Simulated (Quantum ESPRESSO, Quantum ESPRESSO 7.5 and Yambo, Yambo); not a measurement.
**SrTiO3 (Tausonite): a self-consistent loop beyond G0W0, cycle by cycle**

Aim: iterate the self-energy on SrTiO3 (Tausonite) and follow the gap from cycle to cycle.

Method: PBE and many-body steps on it, plane waves, in Quantum ESPRESSO 7.5 and Yambo 5.3.0.

**The experiments to reproduce.**

- Gap 3.77 eV: direct gap (M0 critical point); spectroscopic ellipsometry, second-derivative fit; 300 K; bulk crystal (commercial single crystal) (“Optical probe of ferroelectric order in bulk and thin film perovskite titanates”, 2013, arxiv:1309.1245).

Report form: the programs' logs are mostly left out.

### Step 1. Set-up

The structure is cubic, space group Pm-3m (No. 221). The conventional cell has a = 3.905 Å, b = 3.905 Å, c = 3.905 Å, α = 90.00°, β = 90.00°, γ = 90.00°. Sr has 12 O at 2.76 Å nearest. Nearest to Ti lie 6 O at 1.95 Å. Nearest to O lie 2 Ti at 1.95 Å and 4 Sr at 2.76 Å. Farther neighbours and most contacts between anions are not listed.

The cell and positions come from the Crystallography Open Database and are kept as given unless a step says otherwise.

### Step 2. Empty states on the mesh, 4×4×4 mesh, 107 bands

This step: Quantum ESPRESSO 7.5; DFT, PBE, plane waves, norm-conserving pseudopotentials.

The sums over transitions need many empty states on a uniform mesh; this step solves for them.

Contents of pw.in:

```
&control
  calculation = 'nscf'
  prefix = 'x'
  outdir = 'o'
  pseudo_dir = 'pseudo'
/
&system
  ibrav = 0
  nat = 5
  ntyp = 3
  ecutwfc = 76.0
  nbnd = 107
  force_symmorphic = .true.
/
&electrons
  conv_thr = 1e-9
  electron_maxstep = 80
  diago_full_acc = .true.
  diago_thr_init = 5e-6
/
ATOMIC_SPECIES
  Sr 87.62 Sr.upf
  Ti 47.867 Ti.upf
  O 15.999 O.upf
CELL_PARAMETERS angstrom
  3.9052800000 0.0000000000 0.0000000000
  0.0000000000 3.9052800000 0.0000000000
  0.0000000000 0.0000000000 3.9052800000
ATOMIC_POSITIONS crystal
  Sr 0.5000000000 0.5000000000 0.5000000000
  Ti 0.0000000000 0.0000000000 0.0000000000
  O 0.5000000000 0.0000000000 0.0000000000
  O 0.0000000000 0.5000000000 0.0000000000
  O 0.0000000000 0.0000000000 0.5000000000
K_POINTS automatic
  4 4 4 0 0 0
```

Launch:

```
$ OMP_NUM_THREADS=1 mpirun -n 4 pw.x -nk 4 -in pw.in > pw.out
```

Wall time 13 s (4 MPI ranks of Arm Neoverse V1, shared host); peak memory 0.38 GiB.

Numbers from this step:

- gap: 1.908 eV
- k of the valence top: -0.5, -0.5, -0.5
- k of the conduction bottom: 0, 0, 0
- least direct gap: 2.263 eV
- k points computed: 10
- lowest point of the top converged band, above the valence top: 62.8065 eV

On this mesh the gap is 1.908 eV.

The density comes from a self-consistent run that is not shown.

### Step 3. Conversion and set-up

This step: Yambo 5.3.0; conversion and set-up on PBE, plane waves, norm-conserving pseudopotentials.

The states are converted to the many-body program's format and the q mesh is built.

Launch:

```
$ (cd o/x.save; p2y > p2y.log; mv SAVE ../..); yambo > setup.log
```

### Step 4. G0W0

Now the one-shot GW correction: screening in the RPA, then the self-energy of the levels asked for.

This step: G0W0 on PBE, plane waves, norm-conserving pseudopotentials.

Contents of gw1.in:

```
HF_and_locXC
gw0
dyson
ppa
em1d
rim_cut
RandQpts= 1000000
RandGvec= 1 RL
EXXRLvcs= 76 Ry
VXCRLvcs= 304 Ry
Chimod= "HARTREE"
% BndsRnXp
 1 | 107 |
%
NGsBlkXp= 9 Ry
% LongDrXp
 1 | 1 | 1 |
%
% GbndRnge
 1 | 107 |
%
DysSolver= "n"
ExtendOut
PPAPntXp= 27.21138 eV
% QPkrange
 10 | 10 | 19 | 22 |
 1 | 1 | 19 | 22 |
%
```

Launch:

```
$ OMP_NUM_THREADS=1 mpirun -n 4 yambo -F gw1.in -J gw1 -C gw1 > gw1.log
```

Numbers from this step:

* G0W0 gap on the points computed: 3.489 eV
* starting gap on the mesh: 1.908 eV
* k of the valence top: -0.5, -0.5, -0.5
* k of the conduction bottom: 0, 0, 0
* least direct G0W0 gap on the computed points: 3.857 eV
* Z at the valence top: 0.7678
* Z at the conduction bottom: 0.7802

The gap on the mesh goes from 1.91 eV to 3.49 eV, a correction of +1.58 eV.

### Step 5. evGW0, cycle 1

This step: evGW0 on PBE, plane waves, norm-conserving pseudopotentials.

gw3.in, as its differences from gw1.in of step 4:

```diff
@@ -25,4 +25,4 @@
 % QPkrange
- 10 | 10 | 19 | 22 |
- 1 | 1 | 19 | 22 |
+ 1 | 10 | 12 | 27 |
 %
+GfnQPdb= "E < ./gw2/ndb.QP"
```

Launch:

```
$ OMP_NUM_THREADS=1 mpirun -n 4 yambo -F gw3.in -J gw3,gw1_W -C gw3 > gw3.log
```

This step gave:

| Quantity | Value |
| --- | --- |
| quasiparticle gap on the mesh | 3.805 eV |
| gap of the density functional on the mesh | 1.908 eV |
| k of the valence top | -0.5, -0.5, -0.5 |
| k of the conduction bottom | 0, 0, 0 |
| least direct quasiparticle gap on the computed points | 4.174 eV |
| Z at the valence top | 0.7715 |
| Z at the conduction bottom | 0.8004 |

Against G0W0 in Yambo (4×4×4 mesh, 107 bands, screening to 122.5 eV, Godby-Needs plasmon pole), the gap moves by +0.317 eV.

The program's own table gives 4.121 eV, which is too large where the input levels are shifted: this version takes Σc at the unshifted level E₀, yet steps from the shifted one. The value above is the Newton step from E₀, E₀ + Z(Σc + Σx − Vxc), rebuilt from the printed columns.

### Step 6. evGW0, cycle 2

The corrected levels of the last cycle go back in.

gw4.in, as its differences from gw3.in of step 5:

```diff
@@ -27,2 +27,2 @@
 %
-GfnQPdb= "E < ./gw2/ndb.QP"
+GfnQPdb= "E < ./gw3_fix/ndb.QP"
```

Launch:

```
$ OMP_NUM_THREADS=1 mpirun -n 4 yambo -F gw4.in -J gw4,gw1_W -C gw4 > gw4.log
```

Numbers from this step:

```
quasiparticle gap on the mesh                         : 3.866 eV
gap of the density functional on the mesh             : 1.908 eV
k of the valence top                                  : -0.5, -0.5, -0.5
k of the conduction bottom                            : 0, 0, 0
least direct quasiparticle gap on the computed points : 4.234 eV
```

Against the cycle before, the gap moves by +0.060 eV.

The program's own table gives 4.237 eV, which is too large where the input levels are shifted: this version takes Σc at the unshifted level E₀, yet steps from the shifted one. The value above is the Newton step from E₀, E₀ + Z(Σc + Σx − Vxc), rebuilt from the printed columns.

### Step 7. evGW0, cycle 3

gw5.in, as its differences from gw4.in of step 6:

```diff
@@ -27,2 +27,2 @@
 %
-GfnQPdb= "E < ./gw3_fix/ndb.QP"
+GfnQPdb= "E < ./gw4_fix/ndb.QP"
```

Launch:

```
$ OMP_NUM_THREADS=1 mpirun -n 4 yambo -F gw5.in -J gw5,gw1_W -C gw5 > gw5.log
```

This step gave:

```yaml
quasiparticle_gap_on_the_mesh: 3.877 eV
gap_of_the_density_functional_on_the_mesh: 1.908 eV
k_of_the_valence_top: -0.5, -0.5, -0.5
k_of_the_conduction_bottom: 0, 0, 0
least_direct_quasiparticle_gap_on_the_computed_points: 4.245 eV
```

Against the cycle before, the gap moves by +0.011 eV.

The program's own table gives 4.259 eV, which is too large where the input levels are shifted: this version takes Σc at the unshifted level E₀, yet steps from the shifted one. The value above is the Newton step from E₀, E₀ + Z(Σc + Σx − Vxc), rebuilt from the printed columns.

### Step 8. evGW, cycle 1

This step: evGW on PBE, plane waves, norm-conserving pseudopotentials.

gw6.in, as its differences from gw5.in of step 7:

```diff
@@ -27,2 +27,3 @@
 %
-GfnQPdb= "E < ./gw4_fix/ndb.QP"
+GfnQPdb= "E < ./gw2/ndb.QP"
+XfnQPdb= "E < ./gw2/ndb.QP"
```

Launch:

```
$ OMP_NUM_THREADS=1 mpirun -n 4 yambo -F gw6.in -J gw6 -C gw6 > gw6.log
```

Numbers from this step:

```
quasiparticle gap on the mesh                         : 4.229 eV
gap of the density functional on the mesh             : 1.908 eV
k of the valence top                                  : -0.5, -0.5, -0.5
k of the conduction bottom                            : 0, 0, 0
least direct quasiparticle gap on the computed points : 4.585 eV
```

Against G0W0 in Yambo (4×4×4 mesh, 107 bands, screening to 122.5 eV, Godby-Needs plasmon pole), the gap moves by +0.741 eV.

The program's own table gives 4.517 eV, which is too large where the input levels are shifted: this version takes Σc at the unshifted level E₀, yet steps from the shifted one. The value above is the Newton step from E₀, E₀ + Z(Σc + Σx − Vxc), rebuilt from the printed columns.

### Step 9. evGW, cycle 2

gw7.in, as its differences from gw6.in of step 8:

```diff
@@ -27,3 +27,3 @@
 %
-GfnQPdb= "E < ./gw2/ndb.QP"
-XfnQPdb= "E < ./gw2/ndb.QP"
+GfnQPdb= "E < ./gw6_fix/ndb.QP"
+XfnQPdb= "E < ./gw6_fix/ndb.QP"
```

Launch:

```
$ OMP_NUM_THREADS=1 mpirun -n 4 yambo -F gw7.in -J gw7 -C gw7 > gw7.log
```

This step gave:

| Quantity | Value |
| --- | --- |
| quasiparticle gap on the mesh | 4.501 eV |
| gap of the density functional on the mesh | 1.908 eV |
| k of the valence top | -0.5, -0.5, -0.5 |
| k of the conduction bottom | 0, 0, 0 |
| least direct quasiparticle gap on the computed points | 4.851 eV |

Against the cycle before, the gap moves by +0.272 eV.

The program's own table gives 4.893 eV, which is too large where the input levels are shifted: this version takes Σc at the unshifted level E₀, yet steps from the shifted one. The value above is the Newton step from E₀, E₀ + Z(Σc + Σx − Vxc), rebuilt from the printed columns.

### Step 10. evGW, cycle 3

gw8.in, as its differences from gw7.in of step 9:

```diff
@@ -27,3 +27,3 @@
 %
-GfnQPdb= "E < ./gw6_fix/ndb.QP"
-XfnQPdb= "E < ./gw6_fix/ndb.QP"
+GfnQPdb= "E < ./gw7_fix/ndb.QP"
+XfnQPdb= "E < ./gw7_fix/ndb.QP"
```

Launch:

```
$ OMP_NUM_THREADS=1 mpirun -n 4 yambo -F gw8.in -J gw8 -C gw8 > gw8.log
```

This step gave:

```yaml
quasiparticle_gap_on_the_mesh: 4.592 eV
gap_of_the_density_functional_on_the_mesh: 1.908 eV
k_of_the_valence_top: -0.5, -0.5, -0.5
k_of_the_conduction_bottom: 0, 0, 0
least_direct_quasiparticle_gap_on_the_computed_points: 4.941 eV
```

Against the cycle before, the gap moves by +0.091 eV.

The program's own table gives 5.019 eV, which is too large where the input levels are shifted: this version takes Σc at the unshifted level E₀, yet steps from the shifted one. The value above is the Newton step from E₀, E₀ + Z(Σc + Σx − Vxc), rebuilt from the printed columns.

### Step 11. evGW, cycle 4

gw9.in, as its differences from gw8.in of step 10:

```diff
@@ -27,3 +27,3 @@
 %
-GfnQPdb= "E < ./gw7_fix/ndb.QP"
-XfnQPdb= "E < ./gw7_fix/ndb.QP"
+GfnQPdb= "E < ./gw8_fix/ndb.QP"
+XfnQPdb= "E < ./gw8_fix/ndb.QP"
```

Launch:

```
$ OMP_NUM_THREADS=1 mpirun -n 4 yambo -F gw9.in -J gw9 -C gw9 > gw9.log
```

Numbers from this step:

| Quantity | Value |
| --- | --- |
| quasiparticle gap on the mesh | 4.622 eV |
| gap of the density functional on the mesh | 1.908 eV |
| k of the valence top | -0.5, -0.5, -0.5 |
| k of the conduction bottom | 0, 0, 0 |
| least direct quasiparticle gap on the computed points | 4.970 eV |

Against the cycle before, the gap moves by +0.030 eV.

The program's own table gives 5.060 eV, which is too large where the input levels are shifted: this version takes Σc at the unshifted level E₀, yet steps from the shifted one. The value above is the Newton step from E₀, E₀ + Z(Σc + Σx − Vxc), rebuilt from the printed columns.

### Step 12. evGW, cycle 5

gw10.in, as its differences from gw9.in of step 11:

```diff
@@ -27,3 +27,3 @@
 %
-GfnQPdb= "E < ./gw8_fix/ndb.QP"
-XfnQPdb= "E < ./gw8_fix/ndb.QP"
+GfnQPdb= "E < ./gw9_fix/ndb.QP"
+XfnQPdb= "E < ./gw9_fix/ndb.QP"
```

Launch:

```
$ OMP_NUM_THREADS=1 mpirun -n 4 yambo -F gw10.in -J gw10 -C gw10 > gw10.log
```

This step gave:

| Quantity | Value |
| --- | --- |
| quasiparticle gap on the mesh | 4.631 eV |
| gap of the density functional on the mesh | 1.908 eV |
| k of the valence top | -0.5, -0.5, -0.5 |
| k of the conduction bottom | 0, 0, 0 |
| least direct quasiparticle gap on the computed points | 4.979 eV |

Against the cycle before, the gap moves by +0.010 eV.

The program's own table gives 5.073 eV, which is too large where the input levels are shifted: this version takes Σc at the unshifted level E₀, yet steps from the shifted one. The value above is the Newton step from E₀, E₀ + Z(Σc + Σx − Vxc), rebuilt from the printed columns.

### Step 13. The runs together

| run | mesh | bands | screening cutoff (eV) | DFT gap (eV) | gap on the mesh (eV) | direct (eV) |
| --- | --- | --- | --- | --- | --- | --- |
| G0W0 | 4×4×4 | 107 | 122.5 | 1.908 | 3.489 | 3.857 |
| evGW0, cycle 1 | 4×4×4 | 107 | 122.5 | 1.908 | 3.805 | 4.174 |
| evGW0, cycle 2 | 4×4×4 | 107 | 122.5 | 1.908 | 3.866 | 4.234 |
| evGW0, cycle 3 | 4×4×4 | 107 | 122.5 | 1.908 | 3.877 | 4.245 |
| evGW, cycle 1 | 4×4×4 | 107 | 122.5 | 1.908 | 4.229 | 4.585 |
| evGW, cycle 2 | 4×4×4 | 107 | 122.5 | 1.908 | 4.501 | 4.851 |
| evGW, cycle 3 | 4×4×4 | 107 | 122.5 | 1.908 | 4.592 | 4.941 |
| evGW, cycle 4 | 4×4×4 | 107 | 122.5 | 1.908 | 4.622 | 4.970 |
| evGW, cycle 5 | 4×4×4 | 107 | 122.5 | 1.908 | 4.631 | 4.979 |

### Step 14. Outcome

```
G0W0           : 3.489 eV
evGW0, cycle 1 : 3.805 eV
evGW0, cycle 2 : 3.866 eV
evGW0, cycle 3 : 3.877 eV
evGW, cycle 1  : 4.229 eV
evGW, cycle 2  : 4.501 eV
evGW, cycle 3  : 4.592 eV
evGW, cycle 4  : 4.622 eV
evGW, cycle 5  : 4.631 eV
known limits   : not at the basis limit; no spin-orbit coupling; coarse k mesh
```

evGW0 ends at 3.88 eV, +0.39 eV from G0W0, after 3 cycles; the last moved the gap by 0.011 eV. evGW ends at 4.63 eV, +1.14 eV from G0W0, after 5 cycles; the last moved the gap by 0.010 eV. Against experiment, by evGW, cycle 5: the direct gap of 4.98 eV lies +1.21 eV from the measured 3.77 eV (direct, 300 K, 2013). An exciton line or allowed optical edge lies below the quasiparticle gap by the binding energy; a forbidden edge can push the onset above it. These are gaps on the mesh, at modest bands and cutoff. The calculation has static nuclei and no excitons; a measured gap holds zero-point and thermal motion, which mostly lowers it. Bands and cutoff are finite, so the gap is not at the basis limit. The miss can reach some tenths of an eV and take either sign; the mesh is an error of its own. The 4×4×4 mesh is coarse for this cell, which bears on the long-range parts of exchange and screening. This is the ideal cubic cell; many perovskites, halides above all, are cubic only on average, and local tilts or off-centring can widen the gap. The many-body steps are scalar-relativistic: spin-orbit coupling is not in them.

[Paths, hosts, dates, memory and timing lines, banners, echoed tables and standing remarks are left out of the program output.]

[Logs are printed without paths, hosts, clocks, repeated set-up lines and the standing remarks that a program may print on its own settings, such as how far it seeks lower states.]

[Runs of the session that timed out or met a known fault of the program may be left out.]

[Hosts, paths, dates, database ids (printed as entryN), source tags and the programs' standing remarks are cut or masked in the printed files.]
